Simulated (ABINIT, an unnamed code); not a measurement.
# Er (P6_3/mmc): electron-phonon coupling, part 4 of 6

How strong is the electron-phonon coupling in Er (P6_3/mmc)?

ABINIT 10.8.3; DFT PBE, scalar-relativistic, plane waves, PseudoDojo norm-conserving, 4f in core pseudopotentials.

So far. Step 7 (Interpolated phonon bands): All branches are real along the path. Step 8 (Density of states): At 300 K the heat capacity has reached 99 % of the Dulong-Petit value. The relaxed cell has a = 3.564, c = 5.564 Å (conventional setting).

### Step 10. Coupling on the Fermi surface

The double-delta sum over the Fermi surface is done by tetrahedra, which need no width.

File eph.abi:

```
# electron-phonon driver
optdriver 7
eph_task 1
getwfk_filepath "nscfo_WFK"
getddb_filepath "all_DDB"
getdvdb_filepath "all_DVDB"
ddb_ngqpt 4 4 2
eph_intmeth 2
eph_fsewin 0.15
symdynmat 0
dipdip 0
dipquad 0
quadquad 0
ph_ngqpt 12 12 12
ph_nqshift 1
ph_qshift 0.0 0.0 0.0
ph_intmeth 1
ph_smear 3.0 meV
ph_ndivsm 8
ph_nqpath 8
ph_qpath 
    0.0 0.0 0.0
    0.5 0.0 0.0
    0.33333333 0.33333333 0.0
    0.0 0.0 0.0
    0.0 0.0 0.5
    0.5 0.0 0.5
    0.33333333 0.33333333 0.5
    0.0 0.0 0.5
prtphdos 0

# basis, mesh and filling
ecut 22.0
ngkpt 24 24 12
nshiftk 1
shiftk 0.0 0.0 0.0
istwfk *1
occopt 7
tsmear 0.01
nband 18
nstep 100
diemac 1000000.0
prtebands 0
prtgsr 0

# cell and atoms
acell 3*1.0 Angstrom
rprim 
    3.563923418 0.0 0.0
    -1.781961709 3.086448217 0.0
    0.0 0.0 5.563654283
ntypat 1
znucl 68
natom 2
typat 1 1
xred 
    1/3 2/3 0.25
    2/3 1/3 0.75
pp_dirpath "./pseudo"
pseudos "Er.upf"
```

Launch:

```bash
$ mrgdv merge all_DVDB dfpt_gammao_POT1 dfpt_gammao_POT3 dfpt_qo_DS1_POT1 dfpt_qo_DS1_POT2 dfpt_qo_DS1_POT3 dfpt_qo_DS2_POT1 dfpt_qo_DS2_POT2 dfpt_qo_DS2_POT3 dfpt_qo_DS3_POT1 dfpt_qo_DS3_POT3 dfpt_qo_DS4_POT1 dfpt_qo_DS4_POT3 dfpt_qo_DS5_POT1 dfpt_qo_DS5_POT2 dfpt_qo_DS5_POT3 dfpt_qo_DS6_POT1 dfpt_qo_DS6_POT2 dfpt_qo_DS6_POT3 dfpt_qo_DS7_POT1 dfpt_qo_DS7_POT3
$ OMP_NUM_THREADS=1 mpirun -n 16 abinit eph.abi > eph.log
```

eph.abo, the main output file:

```text
[banners, grids, parts of the stress and lines that vanish by symmetry left out]
- input  file    -> eph.abi
- output file    -> eph.abo
- root for input  files -> ephi
- root for output files -> epho

 Symmetries : space group P6_3/m m c (#194); Bravais hP (primitive hexag.)
================================================================================
 Values of the parameters that define the memory need of the present run
     intxc =       0    ionmov =       0      iscf =       7    lmnmax =       7
     lnmax =       7     mgfft =      48  mpssoang =       4    mqgrid =    3001
     natom =       2  nloc_mem =       1    nspden =       1   nspinor =       1
    nsppol =       1      nsym =      24    n1xccc =    2501    ntypat =       1
    occopt =       7   xclevel =       2
-    mband =          18        mffmem =           1         mkmem =          27
       mpw =        2070          nfft =       43200          nkpt =         427
================================================================================
================================================================================

--------------------------------------------------------------------------------
------------- Echo of variables that govern the present computation ------------
--------------------------------------------------------------------------------
-
- outvars: echo of selected default values
-   iomode0 =  0 , fftalg0 =312 , wfoptalg0 =  0
-
- outvars: echo of global parameters not present in the input file
-  max_nthreads =    1
-
 -outvars: echo values of preprocessed input variables --------
            acell      1.8897261259E+00  1.8897261259E+00  1.8897261259E+00 Bohr
              amu      1.67260000E+02
        ddb_ngqpt        4    4    2
           dipdip           0
          dipquad           0
             ecut      2.20000000E+01 Hartree
       eph_fsewin      1.50000000E-01 Hartree
-          fftalg         312
           istwfk        1    0    0    0    0    0    0    0    0    0
                         0    0    1    0    0    0    0    0    0    0
                         0    0    0    0    0    0    0    0    0    0
                         0    0    0    0    0    0    0    0    0    0
                         0    0    0    0    0    0    0    0    0    0
                       outvar_i_n : Printing only first  50 k-points.
              ixc     -101130
              kpt      0.00000000E+00  0.00000000E+00  0.00000000E+00
                       4.16666667E-02  0.00000000E+00  0.00000000E+00
                       8.33333333E-02  0.00000000E+00  0.00000000E+00
                       1.25000000E-01  0.00000000E+00  0.00000000E+00
                       [...]
                       outvar_i_n : Printing only first  50 k-points.
         kptrlatt       24    0    0      0   24    0      0    0   12
          kptrlen      1.26165394E+02
P           mkmem          27
            natom           2
            nband          18
            ngfft          30      30      48
             nkpt         427
            nstep         100
             nsym          24
           ntypat           1
              occ      2.000000  2.000000  2.000000  2.000000  2.000000  2.000000
                       2.000000  2.000000  2.000000  2.000000  2.000000  0.000000
                       0.000000  0.000000  0.000000  0.000000  0.000000  0.000000
                       2.000000  2.000000  2.000000  2.000000  2.000000  2.000000
                       [...]
                       prtocc : prtvol=0, do not print more k-points.
           occopt           7
        optdriver           7
       ph_intmeth        1
        ph_ndivsm           8
         ph_ngqpt       12   12   12
        ph_nqpath           8
         ph_smear      1.10247967E-04 Hartree
        prtebands           0
           prtgsr           0
         prtphdos           0
         quadquad           0
            rprim      3.5639234180E+00  0.0000000000E+00  0.0000000000E+00
                      -1.7819617090E+00  3.0864482170E+00  0.0000000000E+00
                       0.0000000000E+00  0.0000000000E+00  5.5636542830E+00
          spgroup         194
        symdynmat        0
           symrel      1  0  0   0  1  0   0  0  1      -1  0  0   0 -1  0   0  0 -1
                       0  1  0   1  0  0   0  0  1       0 -1  0  -1  0  0   0  0 -1
                       1  1  0  -1  0  0   0  0  1      -1 -1  0   1  0  0   0  0 -1
                      -1  0  0   1  1  0   0  0  1       1  0  0  -1 -1  0   0  0 -1
                       [...]
            tnons      0.0000000  0.0000000  0.0000000     0.0000000  0.0000000  0.0000000
                       0.0000000  0.0000000  0.5000000     0.0000000  0.0000000  0.5000000
                       0.0000000  0.0000000  0.5000000     0.0000000  0.0000000  0.5000000
                       0.0000000  0.0000000  0.0000000     0.0000000  0.0000000  0.0000000
                       [...]
            typat      1  1
              wtk        0.00014    0.00087    0.00087    0.00087    0.00087    0.00087
                         0.00087    0.00087    0.00087    0.00087    0.00087    0.00087
                         0.00043    0.00087    0.00174    0.00174    0.00174    0.00174
                         0.00174    0.00174    0.00174    0.00174    0.00174    0.00174
                       [...]
                       outvars : Printing only first  50 k-points.
           xangst      1.2388132489E-17  2.0576321447E+00  1.3909135707E+00
                       1.7819617090E+00  1.0288160723E+00  4.1727407123E+00
            xcart      2.3410177616E-17  3.8883612213E+00  2.6284457135E+00
                       3.3674195969E+00  1.9441806106E+00  7.8853371406E+00
             xred      3.3333333333E-01  6.6666666667E-01  2.5000000000E-01
                       6.6666666667E-01  3.3333333333E-01  7.5000000000E-01
            znucl       68.00000

================================================================================

 chkinp: Checking input parameters for consistency.

================================================================================
== DATASET  1 ==================================================================
-   mpi_nproc: 16, omp_nthreads: 1 (-1 if OMP is not activated)

--- !DatasetInfo
iteration_state: {dtset: 1, }
dimensions: {natom: 2, nkpt: 427, mband: 18, nsppol: 1, nspinor: 1, nspden: 1, mpw: 2070, }
cutoff_energies: {ecut:  22.0, pawecutdg:  -1.0, }
electrons: {nelect:   2.20000000E+01, charge:   0.00000000E+00, occopt:   7.00000000E+00, tsmear:   1.00000000E-02, }
meta: {optdriver: 7, eph_task: 1, }
...

 mkfilename: getwfk from: nscfo_WFK

 mkfilename: getddb from: all_DDB

 mkfilename: getdvdb from: all_DVDB

- Reading GS states from WFK file: nscfo_WFK
- Reading DDB from file: all_DDB
- Reading DVDB from file: all_DVDB

  ==== Info on the Cryst% object ====
 Real(R)+Recip(G) space primitive vectors, cartesian coordinates (Bohr,Bohr^-1):
 R(1)=  6.7348392  0.0000000  0.0000000  G(1)=  0.1484816  0.0857259  0.0000000
 R(2)= -3.3674196  5.8325418  0.0000000  G(2)=  0.0000000  0.1714518  0.0000000
 R(3)=  0.0000000  0.0000000 10.5137829  G(3)=  0.0000000  0.0000000  0.0951132
 Unit cell volume ucvol=  4.1299434E+02 bohr^3
 Angles (23,13,12)=  9.00000000E+01  9.00000000E+01  1.20000000E+02 degrees
 Time-reversal symmetry is present
 Reduced atomic positions [iatom, xred, symbol]:
    1)    0.3333333  0.6666667  0.2500000  Er
    2)    0.6666667  0.3333333  0.7500000  Er

 DDB file with 8 blocks has been read.
- Cannot find dielectric tensor and Born effective charges in DDB file: all_DDB
 Values initialized with zeros.
- Cannot find quadrupole tensor in DDB file: all_DDB
 Values initialized with zeros.
       Homogeneous q point set in the B.Z.
 Grid q points  :       32
  1)   0.00000000E+00  0.00000000E+00  0.00000000E+00
  2)   2.50000000E-01  0.00000000E+00  0.00000000E+00
  3)   5.00000000E-01  0.00000000E+00  0.00000000E+00
  4)  -2.50000000E-01  0.00000000E+00  0.00000000E+00
  5)   0.00000000E+00  2.50000000E-01  0.00000000E+00
  6)   2.50000000E-01  2.50000000E-01  0.00000000E+00
  7)   5.00000000E-01  2.50000000E-01  0.00000000E+00
  8)  -2.50000000E-01  2.50000000E-01  0.00000000E+00
  9)   0.00000000E+00  5.00000000E-01  0.00000000E+00
 10)   2.50000000E-01  5.00000000E-01  0.00000000E+00
 11)   5.00000000E-01  5.00000000E-01  0.00000000E+00
 12)  -2.50000000E-01  5.00000000E-01  0.00000000E+00
 13)   0.00000000E+00 -2.50000000E-01  0.00000000E+00
 14)   2.50000000E-01 -2.50000000E-01  0.00000000E+00
[...]
26)   2.50000000E-01  5.00000000E-01  5.00000000E-01
 27)   5.00000000E-01  5.00000000E-01  5.00000000E-01
 28)  -2.50000000E-01  5.00000000E-01  5.00000000E-01
 29)   0.00000000E+00 -2.50000000E-01  5.00000000E-01
 30)   2.50000000E-01 -2.50000000E-01  5.00000000E-01
 31)   5.00000000E-01 -2.50000000E-01  5.00000000E-01
 32)  -2.50000000E-01 -2.50000000E-01  5.00000000E-01

 The interatomic forces have been obtained

--- Pseudopotential description ------------------------------------------------
- pspini: atom type   1  psp file is ./pseudo/Er.upf

   1.24190340E+03                                ecore*ucvol(ha*bohr**3)
--------------------------------------------------------------------------------

 Linear tetrahedron method.
 Mesh step:  10.0 (meV) with npts: 6307
 From emin: -48.8 to emax:  14.3 (eV)
 Number of k-points in the IBZ: 427
 Fermi level:   6.47160759E+00 (eV)
 Total electron DOS at Fermi level in states/eV:   3.49707836E+00
 Total number of electrons at eF:   22.0

- Writing electron DOS to file: epho_EDOS

 ==== Fermi surface info ====
 FS integration done with tetrahedron method
 Total number of k-points in the full mesh: 6912
 For spin: 1
    Number of BZ k-points close to the Fermi surface: 6912 [100.0 %]
    Maximum number of bands crossing the Fermi level: 10
    min band: 9
    Max band: 18

 q-point =    0.000000E+00    0.000000E+00    0.000000E+00
 Mode number    Frequency (Ha)  Linewidth (Ha)  Lambda(q,n)
    1        0.000000E+00    0.000000E+00    0.000000E+00
    2        0.000000E+00    0.000000E+00    0.000000E+00
    3        0.000000E+00    0.000000E+00    0.000000E+00
    4        3.050416E-04    3.593272E-05    1.291713E+00
    5        3.050416E-04    3.629828E-05    1.304854E+00
    6        5.177265E-04    8.765563E-06    1.093889E-01

 q-point =    2.500000E-01    0.000000E+00    0.000000E+00
 Mode number    Frequency (Ha)  Linewidth (Ha)  Lambda(q,n)
    1        1.957717E-04    1.940897E-06    1.693936E-01
    2        2.010637E-04    8.491465E-07    7.026019E-02
    3        3.206779E-04    4.990643E-06    1.623352E-01
    4        3.707745E-04    3.243752E-06    7.892636E-02
    5        4.065268E-04    7.504588E-06    1.518947E-01
    6        5.130651E-04    1.765045E-06    2.242874E-02

 q-point =    5.000000E-01    0.000000E+00    0.000000E+00
 Mode number    Frequency (Ha)  Linewidth (Ha)  Lambda(q,n)
    1        2.607557E-04    5.180092E-07    2.548378E-02
    2        3.064728E-04    2.709639E-06    9.649878E-02
[...]
q-point =    2.500000E-01    2.500000E-01    0.000000E+00
 Mode number    Frequency (Ha)  Linewidth (Ha)  Lambda(q,n)
[...]
q-point =    0.000000E+00    0.000000E+00    5.000000E-01
 Mode number    Frequency (Ha)  Linewidth (Ha)  Lambda(q,n)
[...]
q-point =    2.500000E-01    0.000000E+00    5.000000E-01
 Mode number    Frequency (Ha)  Linewidth (Ha)  Lambda(q,n)
[...]
q-point =    5.000000E-01    0.000000E+00    5.000000E-01
 Mode number    Frequency (Ha)  Linewidth (Ha)  Lambda(q,n)
[...]
6        4.615006E-04    4.817366E-06    7.565877E-02

 q-point =    2.500000E-01    2.500000E-01    5.000000E-01
 Mode number    Frequency (Ha)  Linewidth (Ha)  Lambda(q,n)
    1        2.502439E-04    3.984667E-06    2.128429E-01
    2        2.502439E-04    3.992429E-06    2.132575E-01
    3        4.088999E-04    3.446747E-06    6.895558E-02
    4        4.088999E-04    3.446535E-06    6.895134E-02
    5        4.679759E-04    3.464515E-06    5.291630E-02
    6        4.679759E-04    3.464581E-06    5.291732E-02

 lambda=   0.6942

== END DATASET(S) ==============================================================
================================================================================

 -outvars: echo values of variables after computation
            acell      1.8897261259E+00  1.8897261259E+00  1.8897261259E+00 Bohr
           etotal      0.0000000000E+00
            fcart      0.0000000000E+00  0.0000000000E+00  0.0000000000E+00
           strten      0.0000000000E+00  0.0000000000E+00  0.0000000000E+00
================================================================================
```

Numbers from this step:

```yaml
electron_phonon_coupling_constant: 0.6942
density_of_states_at_the_fermi_level: 3.497 states/eV/cell
logarithmic_mean_frequency_weighted_by_the_coupling: 105.5 K
```

Couplings of single modes at the solved wavevectors; frequencies and widths converted from Hartree. Mode couplings, the first 40 of 45 rows:

| q (fractions) | mode | frequency (cm⁻¹) | lambda | linewidth (GHz) |
| --- | --- | --- | --- | --- |
| 0 0 0 | 4 | 66.9 | 1.292 | 236.4 |
| 0 0 0 | 5 | 66.9 | 1.305 | 238.8 |
| 0 0 0 | 6 | 113.6 | 0.1094 | 57.67 |
| 0.25 0 0 | 1 | 43 | 0.1694 | 12.77 |
| 0.25 0 0 | 2 | 44.1 | 0.0703 | 5.59 |
| 0.25 0 0 | 3 | 70.4 | 0.1623 | 32.84 |
| 0.25 0 0 | 4 | 81.4 | 0.0789 | 21.34 |
| 0.25 0 0 | 5 | 89.2 | 0.1519 | 49.38 |
| 0.25 0 0 | 6 | 112.6 | 0.0224 | 11.61 |
| 0.5 0 0 | 1 | 57.2 | 0.0255 | 3.41 |
| 0.5 0 0 | 2 | 67.3 | 0.0965 | 17.83 |
| 0.5 0 0 | 3 | 91.1 | 0.4441 | 150.6 |
| 0.5 0 0 | 4 | 100.6 | 0.1029 | 42.49 |
| 0.5 0 0 | 5 | 103.2 | 0.072 | 31.34 |
| 0.5 0 0 | 6 | 104.1 | 0.0269 | 11.88 |
| 0.25 0.25 0 | 1 | 69 | 0.0822 | 15.99 |
| 0.25 0.25 0 | 2 | 72 | 0.1048 | 22.19 |
| 0.25 0.25 0 | 3 | 79.3 | 0.2151 | 55.27 |
| 0.25 0.25 0 | 4 | 97.7 | 0.131 | 51.11 |
| 0.25 0.25 0 | 5 | 99.9 | 0.1283 | 52.25 |
| 0.25 0.25 0 | 6 | 100.3 | 0.0375 | 15.4 |
| 0 0 0.5 | 1 | 48.6 | 0.0342 | 3.29 |
| 0 0 0.5 | 2 | 48.6 | 0.0347 | 3.35 |
| 0 0 0.5 | 3 | 48.6 | 0.0339 | 3.27 |
| 0 0 0.5 | 4 | 48.6 | 0.0325 | 3.13 |
| 0 0 0.5 | 5 | 82.2 | 0.2221 | 61.23 |
| 0 0 0.5 | 6 | 82.2 | 0.2221 | 61.23 |
| 0.25 0 0.5 | 1 | 64.3 | 0.1004 | 16.94 |
| 0.25 0 0.5 | 2 | 64.3 | 0.1006 | 16.96 |
| 0.25 0 0.5 | 3 | 64.5 | 0.064 | 10.9 |
| 0.25 0 0.5 | 4 | 64.5 | 0.064 | 10.9 |
| 0.25 0 0.5 | 5 | 94.8 | 0.0549 | 20.13 |
| 0.25 0 0.5 | 6 | 94.8 | 0.0548 | 20.11 |
| 0.5 0 0.5 | 1 | 68.1 | 0.1476 | 27.92 |
| 0.5 0 0.5 | 2 | 68.1 | 0.1476 | 27.92 |
| 0.5 0 0.5 | 3 | 77.6 | 0.0847 | 20.85 |
| 0.5 0 0.5 | 4 | 77.6 | 0.0846 | 20.82 |
| 0.5 0 0.5 | 5 | 101.3 | 0.0756 | 31.66 |
| 0.5 0 0.5 | 6 | 101.3 | 0.0757 | 31.7 |
| 0.25 0.25 0.5 | 1 | 54.9 | 0.2128 | 26.22 |

The run also writes an interpolated α²F; it is smeared by 3 meV, which distorts soft spectra, and is not used here.

λ sums to 0.69 on the q mesh, where the acoustic modes at Γ count as zero; the strongest single coupling, 1.3, is that of mode 5 at q = (0 0 0) (the Gaussian sums give totals of 0.60 and 0.49), a spike that the Gaussian sums don't show.

(Part 4 of 6 ends here.)

[Host names and launcher messages were left out of these logs when they were recorded.]

[Logs are printed without paths, hosts, clocks, repeated set-up lines and the standing remarks that a program may print on its own settings, such as how far it seeks lower states.]

[Hosts, paths, dates, database ids (printed as entryN), source tags and the programs' standing remarks are cut or masked in the printed files.]
